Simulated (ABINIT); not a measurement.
RbIO3 (R3m), treated twice.

```xyz
5
Lattice="3.1877 1.8404 2.6221 -3.1877 1.8404 2.6221 0.0000 -3.6809 2.6221" Properties=species:S:1:pos:R:3 pbc="T T T"
Rb    0.0000    0.0000    4.0562
I     0.0000    0.0000    0.0083
O    -1.8024    1.0406    1.7699
O     0.0000   -2.0812    1.7699
O     1.8024    1.0406    1.7699
```

The cell and positions are those that the Materials Project relaxed with its own functionals (PBE, PBE+U or r2SCAN), kept fixed. Spin-orbit coupling is left out unless a run names it.

The first (ABINIT, G0W0 on LDA, norm-conserving files, 2×2×2 mesh, 78 bands, screening to 106.1 eV, Godby-Needs plasmon pole) moved the gap on the mesh from 2.72 eV to 4.59 eV.

Question: What gap does the second give (ABINIT, evGW on LDA, norm-conserving files, 2×2×2 mesh, 78 bands, screening to 106.1 eV, Godby-Needs plasmon pole, carried to self-consistency)?

5.25 eV, that is +0.66 eV from the first. Updating W too weakens the screening and widens the gap further.

The 2×2×2 mesh is coarse for this cell, which bears on the long-range parts of exchange and screening.

In the updated screening the q = 0 part is built from Kohn-Sham bands under a rigid shift, the other q from the quasiparticle levels.

Wall times in the study that this comes from, which may hold more runs than are used here (ABINIT, LDA, RbIO3, 5 atoms, cutoff 36 Ha), all on 4 MPI ranks of Arm Neoverse V2, shared host:

| run | k-mesh | bands | screening cutoff | frequencies | runs | wall time |
| --- | --- | --- | --- | --- | --- | --- |
| SCF | 4×4×4 | – | – | – | 1 | 21 s |
| states at fixed density | 2×2×2 | 84 | – | – | 1 | 17 s |
| screening | 2×2×2 | 78 | 3.9 Ha | plasmon pole | 1 | 8.3 s |
| G0W0 self-energy | 2×2×2 | 78 | 3.9 Ha | plasmon pole | 1 | 5.1 s |
| screening, one cycle | 2×2×2 | 78 | 3.9 Ha | plasmon pole | 6 | 4.2 to 6.8 s each |
| evGW self-energy, one cycle | 2×2×2 | 78 | 3.9 Ha | plasmon pole | 3 | 24 s each |

Each time is that of one step. Some steps read the files of earlier runs, which need not all be listed here.

[Paths, hosts, dates, memory and timing lines, banners, echoed tables and standing remarks are left out of the program output.]

[Logs are printed without paths, hosts, clocks, repeated set-up lines and the standing remarks that a program may print on its own settings, such as how far it seeks lower states.]

[Runs of the session that timed out or met a known fault of the program may be left out.]

[Hosts, paths, dates, database ids (printed as entryN), source tags and the programs' standing remarks are cut or masked in the printed files.]

[G0W0 gaps are taken among the corrected bands and points alone; a level outside them can change the order at an edge.]

[Where the unnamed code stands beside ABINIT at settings called matched, ABINIT's density can come from a denser mesh and the files from another edition; pairs whose starting gaps differed by over 0.03 eV were left out, so agreement reads better than it is.]
